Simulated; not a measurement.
# N_Cl in KCl (Fm-3m), charge −1

One charge state (−1) of a substitutional impurity in KCl (Fm-3m), run in a cell of 54 host atoms with 1 Cl taken out and 1 N put in.

Main program and level: unnamed code; plane-wave PAW DFT, PBEsol; relaxation and single points of a defect supercell at fixed charge in a uniform background.

## (1) The structure

The cell holds 54 atoms: 27 K, 26 Cl and 1 N. Cell: a = 13.243 Å, b = 13.243 Å, c = 13.243 Å, α = 60.0°, β = 60.0°, γ = 60.0°. It derives from KCl (space group Fm-3m). Nearest the centre at fractional (0.500, 0.500, 0.500): N28 at 0.00 Å, K51 at 3.12 Å, K47 at 3.12 Å, K35 at 3.12 Å, K45 at 3.12 Å, K29 at 3.12 Å, K33 at 3.12 Å, Cl16 at 4.41 Å. The cell carries charge −1.

Coordinates:

```xyz
54
Lattice="0.0000 9.3644 9.3644 9.3644 0.0000 9.3644 9.3644 9.3644 0.0000" Properties=species:S:1:pos:R:3 pbc="T T T"
K     0.0000    0.0000    0.0000
Cl    3.1215    3.1215    3.1215
K     3.1215    3.1215    0.0000
Cl    6.2430    6.2430    3.1215
K     6.2430    6.2430    0.0000
Cl    9.3644    9.3644    3.1215
K     3.1215    0.0000    3.1215
Cl    6.2430    3.1215    6.2430
K     6.2430    3.1215    3.1215
Cl    9.3644    6.2430    6.2430
K     9.3644    6.2430    3.1215
Cl   12.4859    9.3644    6.2430
K     6.2430    0.0000    6.2430
Cl    9.3644    3.1215    9.3644
K     9.3644    3.1215    6.2430
Cl   12.4859    6.2430    9.3644
K    12.4859    6.2430    6.2430
Cl   15.6074    9.3644    9.3644
K     0.0000    3.1215    3.1215
Cl    3.1215    6.2430    6.2430
K     3.1215    6.2430    3.1215
Cl    6.2430    9.3644    6.2430
K     6.2430    9.3644    3.1215
Cl    9.3644   12.4859    6.2430
K     3.1215    3.1215    6.2430
Cl    6.2430    6.2430    9.3644
K     6.2430    6.2430    6.2430
N     9.3644    9.3644    9.3644
K     9.3644    9.3644    6.2430
Cl   12.4859   12.4859    9.3644
K     6.2430    3.1215    9.3644
Cl    9.3644    6.2430   12.4859
K     9.3644    6.2430    9.3644
Cl   12.4859    9.3644   12.4859
K    12.4859    9.3644    9.3644
Cl   15.6074   12.4859   12.4859
K     0.0000    6.2430    6.2430
Cl    3.1215    9.3644    9.3644
K     3.1215    9.3644    6.2430
Cl    6.2430   12.4859    9.3644
K     6.2430   12.4859    6.2430
Cl    9.3644   15.6074    9.3644
K     3.1215    6.2430    9.3644
Cl    6.2430    9.3644   12.4859
K     6.2430    9.3644    9.3644
Cl    9.3644   12.4859   12.4859
K     9.3644   12.4859    9.3644
Cl   12.4859   15.6074   12.4859
K     6.2430    6.2430   12.4859
Cl    9.3644    9.3644   15.6074
K     9.3644    9.3644   12.4859
Cl   12.4859   12.4859   15.6074
K    12.4859   12.4859   12.4859
Cl   15.6074   15.6074   15.6074
```

Screening for the image-charge correction: ε∞ = 2.38, ε0 = 5.25, from a response run on this crystal (DFPT, PBEsol) at that run's own cell.

The cell's shortest repeat is 13.2 Å.

The total moment is held at 1 μB.

## (2) Geometry, PBEsol

Random displacements of about 0.05 Å break the site symmetry at the start, so that the relaxation can reach a distorted minimum if there is one. Forces are taken at one point at (¼, ¼, ¼). The cell holds 1 electron more than the neutral one, with a uniform background that keeps it neutral on the whole. The electron count is odd, so at least one spin is unpaired; this run locks the moment at 1 μB.

qm1_M1.relax/input.yaml

```yaml
crystal:
  lattice:
    - [0.0, 3.12148172, 3.12148172]
    - [3.12148172, 0.0, 3.12148172]
    - [3.12148172, 3.12148172, 0.0]
  atoms:
    - { symbol: K, position: [0.0, 0.0, 0.0] }
    - { symbol: Cl, position: [0.5, 0.5, 0.5] }
  supercell: [3, 3, 3]
  defects: [{ substitution: { at: 27, symbol: "N" } }]
total_charge: -1
basis:
  ecutwfc: 420
  xc_grid: 2
hamiltonian:
  xc: pbesol
kpoints:
  mp_grid: { grid: [1, 1, 1], shift: [0.25, 0.25, 0.25] }
magnetization:
  spin_polarized: true
  initial_magnetization: 1
  spin_locking: { lock_magnetization: hard }
scf:
  occupations: { method: fixed }
  max_iter: 100
output:
  forces: true
  charged_corrections: { epsilon: 2.38, static_epsilon: 5.25 }
relax:
  f_tol: 0.02
  max_steps: 80
  random_displacement: { amplitude: 0.05, seed: 7463 }
checkpoint:
  write: "../qm1_M1.relax.run"
  compress: false
  write_wavefunctions: true
  write_every: 100000
```

On the command line:

```
$ dft run input.yaml --threads 4 --pin off --max-ram 14131MiB --backend cpu --events-out ev --progress --plain --runs-dir out
```

Numbers of over 12 decimals in the logs are rounded to 6 here.

What it wrote:

```text
[... repeated set-up lines and file paths are left out, and long positions are rounded to six places ...]
Engine: dft, aarch64-unknown-linux-gnu
Pseudopotentials: kind: paw
Pseudopotential: K, paw, valence charge 9, recommended cutoff 420 eV (normal), K.paw
Pseudopotential: Cl, paw, valence charge 7, recommended cutoff 420 eV (normal), Cl.paw
Pseudopotential: N, paw, valence charge 5, recommended cutoff 420 eV (normal), N.paw
Functional definition: PBEsol
  exchange = pbesol_x
  correlation = pbesol_c
Crystal: 54 atoms, lattice volume = 1642.389 Å³
Basis set: ecut = 420 eV, 32143 PW (Γ), exchange–correlation on 180×180×180 points (8 copies of the dense FFT grid, shifted against one another)
Bands: 270, of which v1, the nominal top of the filled ones, is band 216 counted from 1 (215 counted from 0)
Symmetry: 1 space group operations
k-points: 1
Non-local potential: K, projectors of the file, l = 0: 3, l = 1: 2, l = 2: 2
Non-local potential: Cl, projectors of the file, l = 0: 2, l = 1: 2, l = 2: 2
Non-local potential: N, projectors of the file, l = 0: 2, l = 1: 2, l = 2: 1
PAW form: soft (Blöchl's): semilocal exchange-correlation on the pseudo side does not see the compensation charge
PAW frozen core: K, regenerated for the run's functional, and the local potential with it (the file was generated under x = pbe(κ = 0.804, μ = 0.219515), c = pbe(β = 0.066725))
PAW frozen core: Cl, regenerated for the run's functional, and the local potential with it (the file was generated under x = pbe(κ = 0.804, μ = 0.219515), c = pbe(β = 0.066725))
PAW frozen core: N, regenerated for the run's functional, and the local potential with it (the file was generated under x = pbe(κ = 0.804, μ = 0.219515), c = pbe(β = 0.066725))
PAW one-centre angular grid: K, 110 points (default); XC on 64 Gauss nodes
PAW one-centre angular grid: Cl, 110 points (default); XC on 64 Gauss nodes
PAW one-centre angular grid: N, 110 points (default); XC on 64 Gauss nodes
Initial density: superposition of atomic densities (chi_scale 0.1, normalization cell, long waves kept (reshape's long-wave potential 0.07 eV rms))
Starting moments: Σ|m| = 1 μB on 54 of 54 sites
Initial wavefunctions: pseudopotential atomic-orbital guess
Functional: x = pbesol(κ = 0.804, μ = 0.123457), c = pbesol(β = 0.046)
SCF iter   1: F=—  HF=-69009.333259 eV  |F-HF|=—  |Δ(HF+E_count)|=         —  Δρ=2.48e-2 (↑2.43e-2 ↓2.48e-2)  dr2=6.45e1  dr2_m=5.31e-1  M=1.000 μB ∫|m|=1.052 μB  β_m=0.30  ethr=3.10e-3  ⟨swp⟩=4.0  Hψ=1540  notcnv=0  defer=104
preconditioner: auto → Resta (q_TF=auto, 2.183 Å⁻¹)  ε∞=2.5  [insulator: Δε(μ)=0.028 eV  Ē_g=14.327 eV  n_scr=282 (ndim 8)  ℏωp=17.8 eV  f_vac=0.000  ε∞_Penn≈2.5]
spin=Collinear: Resta preconditioning applied to the charge; magnetization (m = ρ↑ − ρ↓) channel mixes plain (no charge-response kernel on spin).
SCF iter   2: F=—  HF=-68992.561281 eV  |F-HF|=—  |Δ(HF+E_count)|=    1.68e1  Δρ=1.39e-2 (↑1.24e-2 ↓1.39e-2)  dr2=1.94e1  dr2_m=2.58e-1  M=1.000 μB ∫|m|=1.059 μB  β_m=0.47  ethr=3.10e-3  ⟨swp⟩=3.0  Hψ=867  notcnv=0  defer=104
SCF iter   3: F=—  HF=-68985.274058 eV  |F-HF|=—  |Δ(HF+E_count)|=    7.29e0  Δρ=4.54e-3 (↑4.54e-3 ↓3.84e-3)  dr2=1.79e0  dr2_m=6.48e-2  M=1.000 μB ∫|m|=1.088 μB  β_m=0.56  ethr=3.10e-3  ⟨swp⟩=2.5  Hψ=912  notcnv=0  defer=102
SCF iter   4: F=—  HF=-68985.322373 eV  |F-HF|=—  |Δ(HF+E_count)|=   4.83e-2  Δρ=1.07e-2 (↑3.77e-3 ↓1.07e-2)  dr2=6.58e0  dr2_m=2.12e-1  M=1.000 μB ∫|m|=2.391 μB  β_m=0.44  ethr=4.15e-4  ⟨swp⟩=4.5  Hψ=751  notcnv=0  defer=105  recentre
SCF iter   5: F=—  HF=-68985.196259 eV  |F-HF|=—  |Δ(HF+E_count)|=   1.26e-1  Δρ=2.80e-3 (↑2.77e-3 ↓2.80e-3)  dr2=9.22e-1  dr2_m=7.94e-3  M=1.000 μB ∫|m|=1.167 μB  β_m=0.48  ethr=4.15e-4  ⟨swp⟩=3.0  Hψ=747  notcnv=0  defer=105
SCF iter   6: F=—  HF=-68985.149764 eV  |F-HF|=—  |Δ(HF+E_count)|=   4.65e-2  Δρ=1.67e-3 (↑6.68e-4 ↓1.67e-3)  dr2=2.27e-1  dr2_m=4.72e-3  M=1.000 μB ∫|m|=1.246 μB  β_m=0.74  ethr=2.14e-4  ⟨swp⟩=2.5  Hψ=744  notcnv=0  defer=105
SCF iter   7: F=—  HF=-68985.138178 eV  |F-HF|=—  |Δ(HF+E_count)|=   1.16e-2  Δρ=5.69e-4 (↑3.68e-4 ↓5.69e-4)  dr2=3.17e-2  dr2_m=5.00e-4  M=1.000 μB ∫|m|=1.320 μB  β_m=0.79  ethr=5.26e-5  ⟨swp⟩=3.0  Hψ=611  notcnv=0  defer=105
SCF iter   8: F=—  HF=-68985.137748 eV  |F-HF|=—  |Δ(HF+E_count)|=   4.30e-4  Δρ=2.53e-4 (↑9.58e-5 ↓2.53e-4)  dr2=7.85e-4  dr2_m=3.77e-4  M=1.000 μB ∫|m|=1.389 μB  β_m=0.89  ethr=7.36e-6  ⟨swp⟩=2.5  Hψ=747  notcnv=0  defer=105
SCF iter   9: F=—  HF=-68985.136477 eV  |F-HF|=—  |Δ(HF+E_count)|=   1.27e-3  Δρ=4.70e-4 (↑6.41e-5 ↓4.70e-4)  dr2=9.47e-3  dr2_m=7.53e-4  M=1.000 μB ∫|m|=1.447 μB  β_m=0.89  ethr=1.82e-7  ⟨swp⟩=4.0  Hψ=838  notcnv=0  defer=105
SCF iter  10: F=—  HF=-68985.136534 eV  |F-HF|=—  |Δ(HF+E_count)|=   5.69e-5  Δρ=1.94e-4 (↑8.82e-5 ↓1.94e-4)  dr2=1.64e-3  dr2_m=1.33e-4  M=1.000 μB ∫|m|=1.438 μB  β_m=0.95  ethr=1.82e-7  ⟨swp⟩=3.5  Hψ=839  notcnv=0  defer=105
SCF iter  11: F=—  HF=-68985.137021 eV  |F-HF|=—  |Δ(HF+E_count)|=   4.87e-4  Δρ=1.94e-4 (↑4.39e-5 ↓1.94e-4)  dr2=9.64e-4  dr2_m=1.92e-4  M=1.000 μB ∫|m|=1.412 μB  β_m=0.97  ethr=1.82e-7  ⟨swp⟩=3.5  Hψ=839  notcnv=0  defer=105
SCF iter  12: F=—  HF=-68985.137832 eV  |F-HF|=—  |Δ(HF+E_count)|=   8.11e-4  Δρ=3.60e-4 (↑1.54e-4 ↓3.60e-4)  dr2=7.37e-3  dr2_m=2.60e-4  M=1.000 μB ∫|m|=1.449 μB  β_m=0.70  ethr=1.82e-7  ⟨swp⟩=3.5  Hψ=840  notcnv=0  defer=105  recentre
SCF iter  13: F=—  HF=-68985.137272 eV  |F-HF|=—  |Δ(HF+E_count)|=   5.60e-4  Δρ=5.07e-5 (↑1.23e-5 ↓5.07e-5)  dr2=5.80e-5  dr2_m=1.01e-5  M=1.000 μB ∫|m|=1.413 μB  β_m=0.72  ethr=1.82e-7  ⟨swp⟩=3.0  Hψ=763  notcnv=0  defer=105
SCF iter  14: F=—  HF=-68985.137314 eV  |F-HF|=—  |Δ(HF+E_count)|=   4.17e-5  Δρ=3.75e-5 (↑1.58e-5 ↓3.75e-5)  dr2=3.58e-5  dr2_m=6.38e-6  M=1.000 μB ∫|m|=1.415 μB  β_m=0.86  ethr=1.35e-8  ⟨swp⟩=3.5  Hψ=918  notcnv=0  defer=105
SCF iter  15: F=—  HF=-68985.137328 eV  |F-HF|=—  |Δ(HF+E_count)|=   1.45e-5  Δρ=1.45e-5 (↑5.42e-6 ↓1.45e-5)  dr2=3.75e-6  dr2_m=8.55e-7  M=1.000 μB ∫|m|=1.413 μB  β_m=0.85  ethr=2.32e-9  ⟨swp⟩=3.5  Hψ=1670  notcnv=0
SCF iter  16: F=-68985.137330 eV  HF=-68985.137330 eV  |F-HF|=1.81e-7  |Δ(HF+E_count)|=   1.67e-6  Δρ=5.67e-6 (↑1.34e-6 ↓5.67e-6)  dr2=5.72e-7  dr2_m=1.56e-7  M=1.000 μB ∫|m|=1.413 μB  ethr=8.71e-10  ⟨swp⟩=5.0  Hψ=1185  notcnv=0
SCF 1 converged in 16 iterations: F = -68985.137330 eV  dr2 = 5.72e-7
  greatest PAW one-centre occupation: 0.987 electrons in one spin orbital (limit 2), on the K atom at site 50 (counted from 0), in its partial waves of l = 0
[...]
relax step   6: F+E_penalty+E_count = -68986.21333838 eV  Δ(F+E_penalty+E_count) = -7.155e-3 eV  max|allowed force component| = 9.347e-2 eV/Å  Δτ_max = 0.0610 Å  (23 SCF iters, dr2 threshold 4.29e-7 eV, accepted)
relax step   7: F+E_penalty+E_count = -68986.18355164 eV  Δ(F+E_penalty+E_count) = +2.979e-2 eV  max|allowed force component| = 1.594e-1 eV/Å  Δτ_max = 0.1997 Å  (9 SCF iters, dr2 threshold 8.74e-6 eV, rejected (line search))
relax step   8: F+E_penalty+E_count = -68986.23225147 eV  Δ(F+E_penalty+E_count) = -1.891e-2 eV  max|allowed force component| = 3.506e-2 eV/Å  Δτ_max = 0.0955 Å  (11 SCF iters, accepted)
relax step   9: F+E_penalty+E_count = -68986.23433118 eV  Δ(F+E_penalty+E_count) = -2.080e-3 eV  max|allowed force component| = 2.714e-2 eV/Å  Δτ_max = 0.0194 Å  (9 SCF iters, accepted)
SCF iter   1: F=—  HF=-68986.238016 eV  |F-HF|=—  |Δ(HF+E_count)|=         —  Δρ=1.89e-4 (↑1.10e-4 ↓1.89e-4)  dr2=1.08e-3  dr2_m=1.29e-4  M=1.000 μB ∫|m|=1.110 μB  β_m=0.30  ethr=1.94e-6  ⟨swp⟩=5.0  Hψ=1073  notcnv=0  defer=105
SCF iter   2: F=—  HF=-68986.237884 eV  |F-HF|=—  |Δ(HF+E_count)|=   1.32e-4  Δρ=1.24e-4 (↑6.36e-5 ↓1.24e-4)  dr2=3.32e-4  dr2_m=6.54e-5  M=1.000 μB ∫|m|=1.109 μB  β_m=0.49  ethr=2.51e-7  ⟨swp⟩=2.0  Hψ=775  notcnv=0  defer=105
SCF iter   3: F=—  HF=-68986.237894 eV  |F-HF|=—  |Δ(HF+E_count)|=   9.69e-6  Δρ=3.83e-5 (↑2.48e-5 ↓3.83e-5)  dr2=3.53e-5  dr2_m=6.97e-6  M=1.000 μB ∫|m|=1.109 μB  β_m=0.49  ethr=7.70e-8  ⟨swp⟩=2.0  Hψ=770  notcnv=0  defer=98
SCF iter   4: F=—  HF=-68986.234926 eV  |F-HF|=—  |Δ(HF+E_count)|=   2.97e-3  Δρ=2.01e-5 (↑9.98e-6 ↓2.01e-5)  dr2=5.98e-6  dr2_m=1.96e-6  M=1.000 μB ∫|m|=1.109 μB  β_m=0.66  ethr=8.19e-9  ⟨swp⟩=3.0  Hψ=664  notcnv=0  defer=98
SCF iter   5: F=—  HF=-68986.234929 eV  |F-HF|=—  |Δ(HF+E_count)|=   3.77e-6  Δρ=9.16e-6 (↑2.40e-6 ↓9.16e-6)  dr2=8.94e-7  dr2_m=4.33e-7  M=1.000 μB ∫|m|=1.109 μB  β_m=0.83  ethr=1.39e-9  ⟨swp⟩=2.5  Hψ=831  notcnv=0  defer=98
SCF iter   6: F=—  HF=-68986.234930 eV  |F-HF|=—  |Δ(HF+E_count)|=   9.15e-7  Δρ=6.23e-6 (↑1.38e-6 ↓6.23e-6)  dr2=3.70e-7  dr2_m=1.91e-7  M=1.000 μB ∫|m|=1.109 μB  β_m=0.91  ethr=2.07e-10  ⟨swp⟩=3.5  Hψ=914  notcnv=0  defer=98
SCF iter   7: F=—  HF=-68986.234931 eV  |F-HF|=—  |Δ(HF+E_count)|=   5.56e-7  Δρ=2.89e-6 (↑9.01e-7 ↓2.89e-6)  dr2=1.00e-7  dr2_m=4.09e-8  M=1.000 μB ∫|m|=1.109 μB  β_m=0.96  ethr=8.58e-11  ⟨swp⟩=3.0  Hψ=914  notcnv=0  defer=98
SCF iter   8: F=-68986.234931 eV  HF=-68986.234931 eV  |F-HF|=5.09e-10  |Δ(HF+E_count)|=   1.43e-7  Δρ=6.23e-7 (↑3.96e-7 ↓6.23e-7)  dr2=1.39e-8  dr2_m=1.26e-9  M=1.000 μB ∫|m|=1.109 μB  ethr=2.32e-11  ⟨swp⟩=4.0  Hψ=1487  notcnv=0
SCF 10 converged in 8 iterations: F = -68986.234931 eV  dr2 = 1.39e-8
relax step  10: F+E_penalty+E_count = -68986.23493100 eV  Δ(F+E_penalty+E_count) = -5.998e-4 eV  max|allowed force component| = 1.281e-2 eV/Å  Δτ_max = 0.0118 Å  (8 SCF iters, accepted)
NSCF: frozen V_eff on 1 k-points
the band table was solved once a step of the walk had ended and its energy, with any forces and stress, was formed, with the checks that follow a solve (2624 applications of the Hamiltonian). They found nothing against the state; [...]
SCF converged after 8 iterations
Stability checked in part: among states of this total moment the steps that led to this state did not find it unstable. No probe was made; neither looks for a lower state of another moment (fixed_total_moment; see scf.lower_state_search)
Magnetization: 1.0000 μB (216.0000 up, 215.0000 down)
Absolute magnetization: 1.1106 μB (∫|ρ↑−ρ↓|, with the PAW one-centre terms)
Spin contamination: 0.0074 ħ² per cell (⟨S²⟩ above its minimum at these occupations)
Per-site moments (μB) at R_I (Å): [(-1.6421350728088788e-5, 1.288802), (-3.3859390184329024e-6, 1.289558), (4.106957519577659e-7, 1.280925), [... 51 left out ...]
Free energy (F): -68986.234931 eV
Harris-Foulkes:  -68986.234931 eV  (|F-HF|=5.09e-10)
Internal energy: -68986.234931 eV  (E = F + TS)
E sigma→0 (E₀):  -68986.234931 eV
Fermi energy:    4.733102 (↑ 4.243855, ↓ 4.733102) eV
--- Per-component energies (eV) ---
  E_band       = -3491.025872
  E_kinetic    = 11187.781606
  E_local      = -22401.931152  (includes V_loc(G=0)·N_el)
  E_nonlocal   = 1164.157917
  E_hartree    = 7489.002714
  E_xc         = -6438.530715
  E_vxc        = -7676.321639  (∫ρ·V_xc dr)
  E_paw        = -37378.511817  (= ΣΔE_a)
  E_vpaw       = -742.721010  (= ΣTr[D̂ρ^β])
  E_aug_tail   = 0.002424  (compensation charges beyond the density's cutoff)
  E_ewald      = -22613.186142
  E_core_change = 4.980233  (= ΣΔE_core)
  E_smearing   = -0.000000  (= −TS)
  E_closure    = 0.000000  (closes the sum)
  E_deformation_potential = -10.097834  (in the stress; not in F)
  Σ components = -68986.234931   (vs F -68986.234931, Δ=0.00e0)
--- Forces (eV/Å), atoms counted from 1 ---
  atom   1  K      0.00066980    -0.00000892    -0.00128089
  atom   2  Cl    -0.00151237    -0.00022747     0.00029739
  [... 9 atoms left out ...]
  atom  12  Cl     0.00335224    -0.00030062    -0.00063624
  [... 15 atoms left out ...]
  atom  28  N     -0.00487623    -0.00115151    -0.00250767
  atom  29  K      0.00239004     0.00130294     0.00139544
  atom  30  Cl     0.00251020     0.00069260     0.00033815
  [... 1 atom left out ...]
  atom  32  Cl    -0.00103561    -0.00042442    -0.00038919
  atom  33  K      0.00304914     0.00287755     0.00231689
  [... 1 atom left out ...]
  atom  35  K     -0.00349607    -0.00140358    -0.00097513
  [... 9 atoms left out ...]
  atom  45  K      0.00917546     0.00224682     0.00038547
  [... 1 atom left out ...]
  atom  47  K     -0.00122375    -0.00044192    -0.00250672
  [... 3 atoms left out ...]
  atom  51  K     -0.00017971    -0.00022059    -0.00525329
  [... 3 atoms left out ...]
  max |Σ_I F_I| component: 7.51e-5 eV/Å
--- Charged-cell corrections in eV (Makov–Payne, q = -1.000 e, ε = 5.250) ---
  F (periodic)     = -68986.234931  (uncorrected; the corrections below are reported, never added to it)
  E_corr1          = +0.335720  (monopole, q²α_M/2εL)
  F Makov-Payne    = -68985.899211  (F + E_corr1; no measured alignment; for a localised charge, not one spread in a band: unchecked)
  no potential alignment in this run, which stands beside a crystal: run the host's input off dft write-host-input, and read the two finished runs by dft place-levels (neither reads a slab, a wire or a sheet, whose cell leaves a vacuum)
--- Band table (eV) ---
  k-point 0 ↑: bands = ["-26.2204", "-26.2197", "-26.2168", "-26.2163", [... 262 left out ...] "9.3309", "9.3412", "9.3556", "9.6502"]
  k-point 0 ↓: bands = ["-26.2204", "-26.2197", "-26.2169", "-26.2163", [... 262 left out ...] "9.3436", "9.3506", "9.3720", "9.6569"]
--- Relaxed structure (10 steps of the walk, 9 accepted, 0 SCFs on fresh bases) ---
  F+E_penalty+E_count = -68986.23493100 eV   max|allowed force component| = 1.281e-2 eV/Å
  atoms:
    - { symbol: K, position: [-0.000445, 0.000474, 0.000310] }
    - { symbol: Cl, position: [0.166537, 0.167756, 0.167369] }
    [... 9 atoms left out ...]
    - { symbol: Cl, position: [0.165007, 0.500296, 0.834930] }
    [... 15 atoms left out ...]
    - { symbol: N, position: [0.499919, 0.500617, 0.499816] }
    - { symbol: K, position: [0.347897, 0.348276, 0.651905] }
    - { symbol: Cl, position: [0.499814, 0.500454, 0.835143] }
    [... 1 atom left out ...]
    - { symbol: Cl, position: [0.499735, 0.837922, 0.162735] }
    - { symbol: K, position: [0.347768, 0.652568, 0.347648] }
    [... 1 atom left out ...]
    - { symbol: K, position: [0.361204, 0.639325, 0.638735] }
    [... 9 atoms left out ...]
    - { symbol: K, position: [0.638707, 0.361541, 0.360771] }
    [... 1 atom left out ...]
    - { symbol: K, position: [0.651796, 0.348605, 0.652084] }
    [... 3 atoms left out ...]
    - { symbol: K, position: [0.651981, 0.652944, 0.347714] }
    [... 3 atoms left out ...]
```

Elapsed: 11 min, on 4 threads of Arm Neoverse V1, shared host; peak memory 4.5 GiB; 43 min of CPU time.

The steps of the relaxation:

```csv
step,energy less that of the first step (eV),largest force component (eV/Å)
1,0.0000,0.8123
2,-0.8155,0.4253
3,-1.0483,0.1033
4,-1.0661,0.0391
5,-1.0689,0.0547
6,-1.0760,0.0935
7,-1.0462,0.1594
8,-1.0949,0.0351
9,-1.0970,0.0271
10,-1.0976,0.0128
```

Relaxation step 7 was tried and not accepted.

The atoms that moved most (Å, from the sites as typed, ahead of the random displacement, the mean shift of all atoms taken out):

| atom | dx | dy | dz | length |
| --- | --- | --- | --- | --- |
| K35 | -0.523 | 0.001 | 0.002 | 0.523 |
| K45 | 0.516 | -0.003 | 0.000 | 0.516 |
| K47 | 0.001 | -0.274 | 0.001 | 0.274 |
| K29 | -0.004 | 0.000 | 0.274 | 0.274 |
| K33 | -0.003 | 0.271 | 0.001 | 0.271 |
| K51 | 0.001 | -0.001 | -0.269 | 0.269 |
| Cl32 | 0.001 | -0.037 | 0.038 | 0.053 |
| Cl10 | -0.001 | -0.036 | -0.037 | 0.052 |

The largest force component ends at 0.0128 eV/Å, within the tolerance of 0.02 eV/Å. The energy fell by 1.10 eV, counted from the randomly displaced start.

Neighbours of N28 at the end:

```csv
atom,distance (Å)
K35,2.600
K45,2.604
K47,2.848
K33,2.850
K29,2.850
K51,2.850
Cl44,4.434
Cl16,4.435
Cl40,4.435
Cl12,4.437
Cl34,4.438
Cl30,4.439
Cl26,4.439
Cl22,4.441
Cl46,4.465
Cl32,4.466
```

[end of part 1 of 2]

[Logs are printed without paths, hosts, clocks, repeated set-up lines and the standing remarks that a program may print on its own settings, such as how far it seeks lower states.]

[Hosts, paths, dates, database ids (printed as entryN), source tags and the programs' standing remarks are cut or masked in the printed files.]

[A defect's name tells the site on which it was built; relaxed atoms can leave that site.]

[For some hosts the program warned that the k-mesh of the response run may be too coarse for force constants and the static dielectric constant; such warnings are not shown here.]
